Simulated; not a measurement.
# Charge state +1 of Al_Si in Si3N4 (P6_3/m)

One charge state (+1) of a substitutional impurity in Si3N4 (P6_3/m), run in a cell of 126 host atoms with 1 Si taken out and 1 Al put in.

Program: an electronic-structure code. Level of theory: plane-wave PAW DFT, PBEsol; relaxation and single points of a defect supercell at fixed charge in a uniform background. Results are calculated unless marked as measured.

### 1. Set-up

The cell holds 126 atoms: 53 Si, 72 N and 1 Al. Cell: a = 13.206 Å, b = 13.206 Å, c = 8.731 Å, α = 90.0°, β = 90.0°, γ = 120.0°. It derives from Si3N4 (space group P6_3/m). Nearest the centre at fractional (0.353, 0.473, 0.583): Al44 at 0.00 Å, N62 at 1.73 Å, N113 at 1.74 Å, N71 at 1.74 Å, N67 at 1.74 Å, Si86 at 2.91 Å, Si2 at 2.91 Å, Si56 at 3.00 Å. The cell carries charge +1.

Screening for the image-charge correction: ε∞ = (4.29, 4.29, 4.37), ε0 = (8.29, 8.29, 8.25), from a response run on this crystal (DFPT, PBEsol) at that run's own cell.

The cell's shortest repeat is 8.7 Å.

### 2. Geometry, PBEsol

Each atom starts 0.05 Å or so off its site in a random direction: a symmetric start keeps its symmetry, and would miss off-centre moves and Jahn–Teller distortions. Forces are taken at one point at (¼, ¼, ¼). The cell holds 1 electron fewer than the neutral one, with a uniform background that keeps it neutral on the whole.

A first try with fixed occupations did not converge (60 cycles in all, 51 s). This run has a Fermi–Dirac width of 0.01 eV.

Input file qp1.relax_smeared/input.yaml:

```yaml
crystal:
  lattice:
    - [11.43668588, 6.60297367, 0.0]
    - [-11.43668588, 6.60297367, 0.0]
    - [0.0, 0.0, 8.73076733]
  atoms:
    - { symbol: Si, position: [0.01950046, 0.80655545, 0.25] }
    - { symbol: Si, position: [0.3528338, 0.47322211, 0.25] }
    - { symbol: Si, position: [0.68616713, 0.13988878, 0.25] }
    - { symbol: Si, position: [0.21294502, 0.01950046, 0.08333333] }
    - { symbol: Si, position: [0.54627835, 0.68616713, 0.08333333] }
    - { symbol: Si, position: [0.87961168, 0.3528338, 0.08333333] }
    - { symbol: Si, position: [0.13988878, 0.45372165, 0.08333333] }
    - { symbol: Si, position: [0.47322211, 0.12038832, 0.08333333] }
    - { symbol: Si, position: [0.80655545, 0.78705498, 0.08333333] }
    - { symbol: Si, position: [0.19344455, 0.21294502, 0.25] }
    - { symbol: Si, position: [0.52677789, 0.87961168, 0.25] }
    - { symbol: Si, position: [0.86011122, 0.54627835, 0.25] }
    - { symbol: Si, position: [0.12038832, 0.6471662, 0.25] }
    - { symbol: Si, position: [0.45372165, 0.31383287, 0.25] }
    - { symbol: Si, position: [0.78705498, 0.98049954, 0.25] }
    - { symbol: Si, position: [0.31383287, 0.86011122, 0.08333333] }
    - { symbol: Si, position: [0.6471662, 0.52677789, 0.08333333] }
    - { symbol: Si, position: [0.98049954, 0.19344455, 0.08333333] }
    - { symbol: "N", position: [0.0, 0.66666667, 0.25] }
    - { symbol: "N", position: [0.33333333, 0.33333333, 0.25] }
    - { symbol: "N", position: [0.66666667, 0.0, 0.25] }
    - { symbol: "N", position: [0.0, 0.33333333, 0.08333333] }
    - { symbol: "N", position: [0.33333333, 0.0, 0.08333333] }
    - { symbol: "N", position: [0.66666667, 0.66666667, 0.08333333] }
    - { symbol: "N", position: [0.21345843, 0.45653274, 0.25] }
    - { symbol: "N", position: [0.54679176, 0.12319941, 0.25] }
    - { symbol: "N", position: [0.8801251, 0.78986608, 0.25] }
    - { symbol: "N", position: [0.09025902, 0.8801251, 0.08333333] }
    - { symbol: "N", position: [0.42359235, 0.54679176, 0.08333333] }
    - { symbol: "N", position: [0.75692569, 0.21345843, 0.08333333] }
    - { symbol: "N", position: [0.12319941, 0.57640765, 0.08333333] }
    - { symbol: "N", position: [0.45653274, 0.24307431, 0.08333333] }
    - { symbol: "N", position: [0.78986608, 0.90974098, 0.08333333] }
    - { symbol: "N", position: [0.21013392, 0.09025902, 0.25] }
    - { symbol: "N", position: [0.54346726, 0.75692569, 0.25] }
    - { symbol: "N", position: [0.87680059, 0.42359235, 0.25] }
    - { symbol: "N", position: [0.1198749, 0.21013392, 0.08333333] }
    - { symbol: "N", position: [0.45320824, 0.87680059, 0.08333333] }
    - { symbol: "N", position: [0.78654157, 0.54346726, 0.08333333] }
    - { symbol: "N", position: [0.24307431, 0.78654157, 0.25] }
    - { symbol: "N", position: [0.57640765, 0.45320824, 0.25] }
    - { symbol: "N", position: [0.90974098, 0.1198749, 0.25] }
    - { symbol: Si, position: [0.01950046, 0.80655545, 0.58333333] }
    - { symbol: Al, position: [0.3528338, 0.47322211, 0.58333333] }
    - { symbol: Si, position: [0.68616713, 0.13988878, 0.58333333] }
    - { symbol: Si, position: [0.21294502, 0.01950046, 0.41666667] }
    - { symbol: Si, position: [0.54627835, 0.68616713, 0.41666667] }
    - { symbol: Si, position: [0.87961168, 0.3528338, 0.41666667] }
    - { symbol: Si, position: [0.13988878, 0.45372165, 0.41666667] }
    - { symbol: Si, position: [0.47322211, 0.12038832, 0.41666667] }
    - { symbol: Si, position: [0.80655545, 0.78705498, 0.41666667] }
    - { symbol: Si, position: [0.19344455, 0.21294502, 0.58333333] }
    - { symbol: Si, position: [0.52677789, 0.87961168, 0.58333333] }
    - { symbol: Si, position: [0.86011122, 0.54627835, 0.58333333] }
    - { symbol: Si, position: [0.12038832, 0.6471662, 0.58333333] }
    - { symbol: Si, position: [0.45372165, 0.31383287, 0.58333333] }
    - { symbol: Si, position: [0.78705498, 0.98049954, 0.58333333] }
    - { symbol: Si, position: [0.31383287, 0.86011122, 0.41666667] }
    - { symbol: Si, position: [0.6471662, 0.52677789, 0.41666667] }
    - { symbol: Si, position: [0.98049954, 0.19344455, 0.41666667] }
    - { symbol: "N", position: [0.0, 0.66666667, 0.58333333] }
    - { symbol: "N", position: [0.33333333, 0.33333333, 0.58333333] }
    - { symbol: "N", position: [0.66666667, 0.0, 0.58333333] }
    - { symbol: "N", position: [0.0, 0.33333333, 0.41666667] }
    - { symbol: "N", position: [0.33333333, 0.0, 0.41666667] }
    - { symbol: "N", position: [0.66666667, 0.66666667, 0.41666667] }
    - { symbol: "N", position: [0.21345843, 0.45653274, 0.58333333] }
    - { symbol: "N", position: [0.54679176, 0.12319941, 0.58333333] }
    - { symbol: "N", position: [0.8801251, 0.78986608, 0.58333333] }
    - { symbol: "N", position: [0.09025902, 0.8801251, 0.41666667] }
    - { symbol: "N", position: [0.42359235, 0.54679176, 0.41666667] }
    - { symbol: "N", position: [0.75692569, 0.21345843, 0.41666667] }
    - { symbol: "N", position: [0.12319941, 0.57640765, 0.41666667] }
    - { symbol: "N", position: [0.45653274, 0.24307431, 0.41666667] }
    - { symbol: "N", position: [0.78986608, 0.90974098, 0.41666667] }
    - { symbol: "N", position: [0.21013392, 0.09025902, 0.58333333] }
    - { symbol: "N", position: [0.54346726, 0.75692569, 0.58333333] }
    - { symbol: "N", position: [0.87680059, 0.42359235, 0.58333333] }
    - { symbol: "N", position: [0.1198749, 0.21013392, 0.41666667] }
    - { symbol: "N", position: [0.45320824, 0.87680059, 0.41666667] }
    - { symbol: "N", position: [0.78654157, 0.54346726, 0.41666667] }
    - { symbol: "N", position: [0.24307431, 0.78654157, 0.58333333] }
    - { symbol: "N", position: [0.57640765, 0.45320824, 0.58333333] }
    - { symbol: "N", position: [0.90974098, 0.1198749, 0.58333333] }
    - { symbol: Si, position: [0.01950046, 0.80655545, 0.91666667] }
    - { symbol: Si, position: [0.3528338, 0.47322211, 0.91666667] }
    - { symbol: Si, position: [0.68616713, 0.13988878, 0.91666667] }
    - { symbol: Si, position: [0.21294502, 0.01950046, 0.75] }
    - { symbol: Si, position: [0.54627835, 0.68616713, 0.75] }
    - { symbol: Si, position: [0.87961168, 0.3528338, 0.75] }
    - { symbol: Si, position: [0.13988878, 0.45372165, 0.75] }
    - { symbol: Si, position: [0.47322211, 0.12038832, 0.75] }
    - { symbol: Si, position: [0.80655545, 0.78705498, 0.75] }
    - { symbol: Si, position: [0.19344455, 0.21294502, 0.91666667] }
    - { symbol: Si, position: [0.52677789, 0.87961168, 0.91666667] }
    - { symbol: Si, position: [0.86011122, 0.54627835, 0.91666667] }
    - { symbol: Si, position: [0.12038832, 0.6471662, 0.91666667] }
    - { symbol: Si, position: [0.45372165, 0.31383287, 0.91666667] }
    - { symbol: Si, position: [0.78705498, 0.98049954, 0.91666667] }
    - { symbol: Si, position: [0.31383287, 0.86011122, 0.75] }
    - { symbol: Si, position: [0.6471662, 0.52677789, 0.75] }
    - { symbol: Si, position: [0.98049954, 0.19344455, 0.75] }
    - { symbol: "N", position: [0.0, 0.66666667, 0.91666667] }
    - { symbol: "N", position: [0.33333333, 0.33333333, 0.91666667] }
    - { symbol: "N", position: [0.66666667, 0.0, 0.91666667] }
    - { symbol: "N", position: [0.0, 0.33333333, 0.75] }
    - { symbol: "N", position: [0.33333333, 0.0, 0.75] }
    - { symbol: "N", position: [0.66666667, 0.66666667, 0.75] }
    - { symbol: "N", position: [0.21345843, 0.45653274, 0.91666667] }
    - { symbol: "N", position: [0.54679176, 0.12319941, 0.91666667] }
    - { symbol: "N", position: [0.8801251, 0.78986608, 0.91666667] }
    - { symbol: "N", position: [0.09025902, 0.8801251, 0.75] }
    - { symbol: "N", position: [0.42359235, 0.54679176, 0.75] }
    - { symbol: "N", position: [0.75692569, 0.21345843, 0.75] }
    - { symbol: "N", position: [0.12319941, 0.57640765, 0.75] }
    - { symbol: "N", position: [0.45653274, 0.24307431, 0.75] }
    - { symbol: "N", position: [0.78986608, 0.90974098, 0.75] }
    - { symbol: "N", position: [0.21013392, 0.09025902, 0.91666667] }
    - { symbol: "N", position: [0.54346726, 0.75692569, 0.91666667] }
    - { symbol: "N", position: [0.87680059, 0.42359235, 0.91666667] }
    - { symbol: "N", position: [0.1198749, 0.21013392, 0.75] }
    - { symbol: "N", position: [0.45320824, 0.87680059, 0.75] }
    - { symbol: "N", position: [0.78654157, 0.54346726, 0.75] }
    - { symbol: "N", position: [0.24307431, 0.78654157, 0.91666667] }
    - { symbol: "N", position: [0.57640765, 0.45320824, 0.91666667] }
    - { symbol: "N", position: [0.90974098, 0.1198749, 0.91666667] }
  host:
    repeats: [1, 1, 3]
    atoms:
      - { symbol: Si, position: [0.01950046, 0.80655545, 0.75] }
      - { symbol: Si, position: [0.3528338, 0.47322211, 0.75] }
      # ... 40 more atoms of the perfect host
total_charge: 1
basis:
  ecutwfc: 420
  xc_grid: 2
hamiltonian:
  xc: pbesol
  pseudopotentials: { kind: paw, paw: { folder: soft_1 }, xc_functional: pbe }
kpoints:
  mp_grid: { grid: [1, 1, 1], shift: [0.25, 0.25, 0.25] }
scf:
  occupations: { method: fermi_dirac, width: 0.01 }
  max_iter: 60
output:
  forces: true
  charged_corrections:
    epsilon: [4.29, 4.29, 4.37]
    static_epsilon: [8.29, 8.29, 8.25]
    defect_position: [0.352834, 0.473222, 0.583333]
relax:
  f_tol: 0.02
  max_steps: 80
  random_displacement: { amplitude: 0.05, seed: 5798 }
checkpoint:
  write: "../qp1.relax_smeared.run"
  compress: false
  write_wavefunctions: true
  write_every: 100000
```

On the command line:

```console
> dft run input.yaml --threads 8 --pin off --max-ram 22609MiB --backend cpu --events-out ev --progress --plain --runs-dir out
```

Numbers of over 12 decimals in the logs are rounded to 6 here.

Log:

```text
[... repeated set-up lines and file paths are left out, and long positions are rounded to six places ...]
Engine: dft, aarch64-unknown-linux-gnu
Pseudopotentials: kind: paw
Pseudopotential: Si, paw, valence charge 4, recommended cutoff 420 eV (normal), soft_1/Si.paw
Pseudopotential: N, paw, valence charge 5, recommended cutoff 420 eV (normal), soft_1/N.paw
Pseudopotential: Al, paw, valence charge 3, recommended cutoff 420 eV (normal), soft_1/Al.paw
Functional definition: PBEsol
  exchange = pbesol_x
  correlation = pbesol_c
Crystal: 126 atoms, lattice volume = 1318.628 Å³
Basis set: ecut = 420 eV, 25805 PW (Γ), exchange–correlation on 180×180×120 points (8 copies of the dense FFT grid, shifted against one another)
Bands: 413, of which v1, the nominal top of the filled ones, is band 287 counted from 1 (286 counted from 0)
Symmetry: 1 space group operations
k-points: 1
Non-local potential: Si, projectors of the file, l = 0: 2, l = 1: 2, l = 2: 1
Non-local potential: N, projectors of the file, l = 0: 2, l = 1: 2, l = 2: 1
Non-local potential: Al, projectors of the file, l = 0: 2, l = 1: 2, l = 2: 1
PAW form: soft (Blöchl's): semilocal exchange-correlation on the pseudo side does not see the compensation charge
PAW frozen core: Si, regenerated for the run's functional, and the local potential with it (the file was generated under x = pbe(κ = 0.804, μ = 0.219515), c = pbe(β = 0.066725))
PAW frozen core: N, regenerated for the run's functional, and the local potential with it (the file was generated under x = pbe(κ = 0.804, μ = 0.219515), c = pbe(β = 0.066725))
PAW frozen core: Al, regenerated for the run's functional, and the local potential with it (the file was generated under x = pbe(κ = 0.804, μ = 0.219515), c = pbe(β = 0.066725))
PAW one-centre angular grid: Si, 110 points (default); XC on 64 Gauss nodes
PAW one-centre angular grid: N, 110 points (default); XC on 64 Gauss nodes
PAW one-centre angular grid: Al, 110 points (default); XC on 64 Gauss nodes
Initial density: superposition of atomic densities (chi_scale 0.1, normalization cell, long waves kept (reshape's long-wave potential 0.05 eV rms))
Initial wavefunctions: pseudopotential atomic-orbital guess
Functional: x = pbesol(κ = 0.804, μ = 0.123457), c = pbesol(β = 0.046)
SCF iter   1: F=—  HF=-60966.528045 eV  |F-HF|=—  |Δ(HF+E_count)|=         —  Δρ=1.49e-1  dr2=3.11e2  ethr=3.10e-3  ⟨swp⟩=6.0  Hψ=1872  notcnv=0  defer=59
preconditioner: auto → LDOS  [insulator: Δε(μ)=0.055 eV  Ē_g=15.291 eV  σ=0.010 eV  W_gap=0.88  n_scr=282 (ndim 8)  ℏωp=24.5 eV  f_vac=0.011  D(μ)=22.17/eV (n_scr^D=124)  ε∞_Penn≈3.6  β→1.0]
SCF iter   2: F=—  HF=-60940.355451 eV  |F-HF|=—  |Δ(HF+E_count)|=    2.62e1  Δρ=1.45e-1  dr2=2.40e2  ethr=3.10e-3  ⟨swp⟩=5.0  Hψ=1317  notcnv=0  defer=121
SCF iter   3: F=—  HF=-60869.328764 eV  |F-HF|=—  |Δ(HF+E_count)|=    7.10e1  Δρ=2.34e-2  dr2=7.04e0  ethr=3.10e-3  ⟨swp⟩=3.0  Hψ=952  notcnv=0  defer=121
SCF iter   4: F=—  HF=-60868.943221 eV  |F-HF|=—  |Δ(HF+E_count)|=   3.86e-1  Δρ=2.03e-2  dr2=9.50e0  ethr=1.23e-3  ⟨swp⟩=5.0  Hψ=521  notcnv=0  defer=121
SCF iter   5: F=—  HF=-60868.674846 eV  |F-HF|=—  |Δ(HF+E_count)|=   2.68e-1  Δρ=1.16e-2  dr2=3.34e0  ethr=1.23e-3  ⟨swp⟩=2.0  Hψ=493  notcnv=0  defer=121
SCF iter   6: F=—  HF=-60868.395286 eV  |F-HF|=—  |Δ(HF+E_count)|=   2.80e-1  Δρ=6.86e-3  dr2=1.48e0  ethr=5.82e-4  ⟨swp⟩=1.0  Hψ=292  notcnv=0  defer=121
SCF iter   7: F=—  HF=-60868.301670 eV  |F-HF|=—  |Δ(HF+E_count)|=   9.36e-2  Δρ=7.30e-3  dr2=1.27e0  ethr=2.59e-4  ⟨swp⟩=5.0  Hψ=310  notcnv=0  defer=121
SCF iter   8: F=—  HF=-60868.228907 eV  |F-HF|=—  |Δ(HF+E_count)|=   7.28e-2  Δρ=4.97e-3  dr2=8.56e-1  ethr=2.21e-4  ⟨swp⟩=4.0  Hψ=309  notcnv=0  defer=121
SCF iter   9: F=—  HF=-60868.199233 eV  |F-HF|=—  |Δ(HF+E_count)|=   2.97e-2  Δρ=2.88e-3  dr2=2.15e-1  ethr=1.49e-4  ⟨swp⟩=3.0  Hψ=480  notcnv=0  defer=121
SCF iter  10: F=—  HF=-60868.192367 eV  |F-HF|=—  |Δ(HF+E_count)|=   6.87e-3  Δρ=1.83e-3  dr2=1.07e-1  ethr=3.74e-5  ⟨swp⟩=1.0  Hψ=292  notcnv=0  defer=121
SCF iter  11: F=—  HF=-60868.188293 eV  |F-HF|=—  |Δ(HF+E_count)|=   4.07e-3  Δρ=5.86e-4  dr2=5.98e-3  ethr=1.86e-5  ⟨swp⟩=4.0  Hψ=301  notcnv=0  defer=121
SCF iter  12: F=—  HF=-60868.187945 eV  |F-HF|=—  |Δ(HF+E_count)|=   3.48e-4  Δρ=5.43e-4  dr2=1.04e-2  ethr=1.04e-6  ⟨swp⟩=2.0  Hψ=555  notcnv=0  defer=121
SCF iter  13: F=—  HF=-60868.187773 eV  |F-HF|=—  |Δ(HF+E_count)|=   1.72e-4  Δρ=2.22e-4  dr2=1.31e-3  ethr=1.04e-6  ⟨swp⟩=2.0  Hψ=300  notcnv=0  defer=121
SCF iter  14: F=—  HF=-60868.187955 eV  |F-HF|=—  |Δ(HF+E_count)|=   1.82e-4  Δρ=2.64e-4  dr2=1.56e-3  ethr=2.29e-7  ⟨swp⟩=2.0  Hψ=510  notcnv=0  defer=121
SCF iter  15: F=—  HF=-60868.187964 eV  |F-HF|=—  |Δ(HF+E_count)|=   8.82e-6  Δρ=9.25e-5  dr2=2.33e-4  ethr=2.29e-7  ⟨swp⟩=1.0  Hψ=292  notcnv=0  defer=121
SCF iter  16: F=—  HF=-60868.188004 eV  |F-HF|=—  |Δ(HF+E_count)|=   3.94e-5  Δρ=3.94e-5  dr2=3.98e-5  ethr=4.07e-8  ⟨swp⟩=1.0  Hψ=292  notcnv=0  defer=121
SCF iter  17: F=-60868.188029 eV  HF=-60868.188028 eV  |F-HF|=1.45e-6  |Δ(HF+E_count)|=   2.42e-5  Δρ=1.64e-5  dr2=6.61e-6  ethr=1.74e-9  ⟨swp⟩=3.0  Hψ=1308  notcnv=0
SCF 1 converged in 17 iterations: F = -60868.188029 eV  dr2 = 6.61e-6
  greatest PAW one-centre occupation: 0.801 electrons in one spin orbital (limit 2), on the N atom at site 61 (counted from 0), in its partial waves of l = 0
relax step   1: F+E_penalty+E_count = -60868.18802922 eV  Δ(F+E_penalty+E_count) = +0.000e0 eV  max|allowed force component| = 3.733e0 eV/Å  Δτ_max = 0.0000 Å  (17 SCF iters, dr2 threshold 1.00e-5 eV, accepted)
[...]
relax step   2: F+E_penalty+E_count = -60871.60977938 eV  Δ(F+E_penalty+E_count) = -3.422e0 eV  max|allowed force component| = 2.260e0 eV/Å  Δτ_max = 0.0627 Å  (9 SCF iters, dr2 threshold 1.00e-4 eV, accepted)
relax step   3: F+E_penalty+E_count = -60873.65097419 eV  Δ(F+E_penalty+E_count) = -2.041e0 eV  max|allowed force component| = 1.896e-1 eV/Å  Δτ_max = 0.0734 Å  (8 SCF iters, dr2 threshold 1.00e-4 eV, accepted)
relax step   4: F+E_penalty+E_count = -60873.66391319 eV  Δ(F+E_penalty+E_count) = -1.294e-2 eV  max|allowed force component| = 1.000e-1 eV/Å  Δτ_max = 0.0270 Å  (9 SCF iters, dr2 threshold 2.25e-6 eV, accepted)
relax step   5: F+E_penalty+E_count = -60873.66562877 eV  Δ(F+E_penalty+E_count) = -1.716e-3 eV  max|allowed force component| = 2.619e-2 eV/Å  Δτ_max = 0.0089 Å  (8 SCF iters, dr2 threshold 6.25e-7 eV, accepted)
[...]
relax step   6: F+E_penalty+E_count = -60873.66587316 eV  Δ(F+E_penalty+E_count) = -2.444e-4 eV  max|allowed force component| = 9.370e-3 eV/Å  Δτ_max = 0.0023 Å  (8 SCF iters, accepted)
NSCF: frozen V_eff on 1 k-points
the band table was solved once a step of the walk had ended and its energy, with any forces and stress, was formed, with the checks that follow a solve (2008 applications of the Hamiltonian). They found nothing against the state; [...]
SCF converged after 8 iterations
Free energy (F): -60873.665873 eV
Harris-Foulkes:  -60873.665873 eV  (|F-HF|=3.84e-8)
Internal energy: -60873.648928 eV  (E = F + TS)
E sigma→0 (E₀):  -60873.657400 eV
Entropy (-TS):   -0.016946 eV (-0.134 meV/atom)
Fermi energy:    7.831312 eV
--- Per-component energies (eV) ---
  E_band       = 457.462645
  E_kinetic    = 11914.119888
  E_local      = -18261.146311  (includes V_loc(G=0)·N_el)
  E_nonlocal   = 3661.740976
  E_hartree    = 6420.112229
  E_xc         = -7344.601088
  E_vxc        = -8098.789904  (∫ρ·V_xc dr)
  E_paw        = -35753.116774  (= ΣΔE_a)
  E_vpaw       = -1598.752059  (= ΣTr[D̂ρ^β])
  E_aug_tail   = 0.064488  (compensation charges beyond the density's cutoff)
  E_ewald      = -21514.537306
  E_core_change = 3.714971  (= ΣΔE_core)
  E_smearing   = -0.016946  (= −TS)
  E_closure    = 0.000000  (closes the sum)
  E_deformation_potential = 16.276322  (in the stress; not in F)
  Σ components = -60873.665873   (vs F -60873.665873, Δ=0.00e0)
--- Forces (eV/Å), atoms counted from 1 ---
  atom   1  Si     0.00082749     0.00078554     0.00008848
  atom   2  Si     0.00090955    -0.00043055    -0.00749170
  [... 41 atoms left out ...]
  atom  44  Al    -0.00279025    -0.00454974     0.00238343
  [... 7 atoms left out ...]
  atom  52  Si     0.00063833     0.00594455     0.00152193
  [... 3 atoms left out ...]
  atom  56  Si    -0.00167235    -0.00066495     0.00194057
  [... 5 atoms left out ...]
  atom  62  N     -0.00123048    -0.00143342     0.00015176
  [... 4 atoms left out ...]
  atom  67  N      0.00304593     0.00210484    -0.00112405
  [... 3 atoms left out ...]
  atom  71  N      0.00145207     0.00131815    -0.00376221
  [... 14 atoms left out ...]
  atom  86  Si    -0.00139939     0.00092973     0.00330237
  [... 2 atoms left out ...]
  atom  89  Si     0.00038274    -0.00220548    -0.00162848
  [... 23 atoms left out ...]
  atom 113  N      0.00173265     0.00117042    -0.00098100
  [... 13 atoms left out ...]
  max |Σ_I F_I| component: 1.94e-5 eV/Å
--- Charged-cell corrections in eV (Makov–Payne, q = +1.000 e, ε = [8.290, 8.290, 8.250]) ---
  F (periodic)     = -60873.665873  (uncorrected; the corrections below are reported, never added to it)
  E_corr1          = +0.218289  (monopole, q²α_M/2ε̄L, of the cell on which ε is isotropic)
  F Makov-Payne    = -60873.447584  (F + E_corr1; no measured alignment; for a localised charge, not one spread in a band: unchecked)
  no potential alignment in this run, which stands beside a crystal: run the host's input off dft write-host-input, and read the two finished runs by dft place-levels (neither reads a slab, a wire or a sheet, whose cell leaves a vacuum)
--- Band table (eV) ---
  k-point 0: bands = ["-9.8779", "-9.7335", "-9.6499", "-9.2436", [... 405 left out ...] "17.1176", "17.1650", "17.1805", "17.1938"]
--- Relaxed structure (6 steps of the walk, 6 accepted, 0 SCFs on fresh bases) ---
  F+E_penalty+E_count = -60873.66587316 eV   max|allowed force component| = 9.370e-3 eV/Å
  atoms:
    - { symbol: Si, position: [0.019208, 0.806502, 0.249485] }
    - { symbol: Si, position: [0.353316, 0.475697, 0.249508] }
    [... 41 atoms left out ...]
    - { symbol: Al, position: [0.354720, 0.474402, 0.583109] }
    [... 7 atoms left out ...]
    - { symbol: Si, position: [0.192741, 0.210221, 0.583374] }
    [... 3 atoms left out ...]
    - { symbol: Si, position: [0.453987, 0.312237, 0.583604] }
    [... 5 atoms left out ...]
    - { symbol: N, position: [0.332111, 0.325355, 0.583387] }
    [... 4 atoms left out ...]
    - { symbol: N, position: [0.206749, 0.455027, 0.583238] }
    [... 3 atoms left out ...]
    - { symbol: N, position: [0.428146, 0.550394, 0.407035] }
    [... 14 atoms left out ...]
    - { symbol: Si, position: [0.353234, 0.475584, 0.916728] }
    [... 2 atoms left out ...]
    - { symbol: Si, position: [0.546897, 0.686973, 0.751724] }
    [... 23 atoms left out ...]
    - { symbol: N, position: [0.428110, 0.550260, 0.759188] }
    [... 13 atoms left out ...]
```

Elapsed: 2.1 min, on 8 threads of Arm Neoverse V2, shared host; peak memory 3.1 GiB; 16 min of CPU time.

(Part 1 of 2 ends here.)

[Logs are printed without paths, hosts, clocks, repeated set-up lines and the standing remarks that a program may print on its own settings, such as how far it seeks lower states.]

[Hosts, paths, dates, database ids (printed as entryN), source tags and the programs' standing remarks are cut or masked in the printed files.]

[A defect's name tells the site on which it was built; relaxed atoms can leave that site.]

[For some hosts the program warned that the k-mesh of the response run may be too coarse for force constants and the static dielectric constant; such warnings are not shown here.]
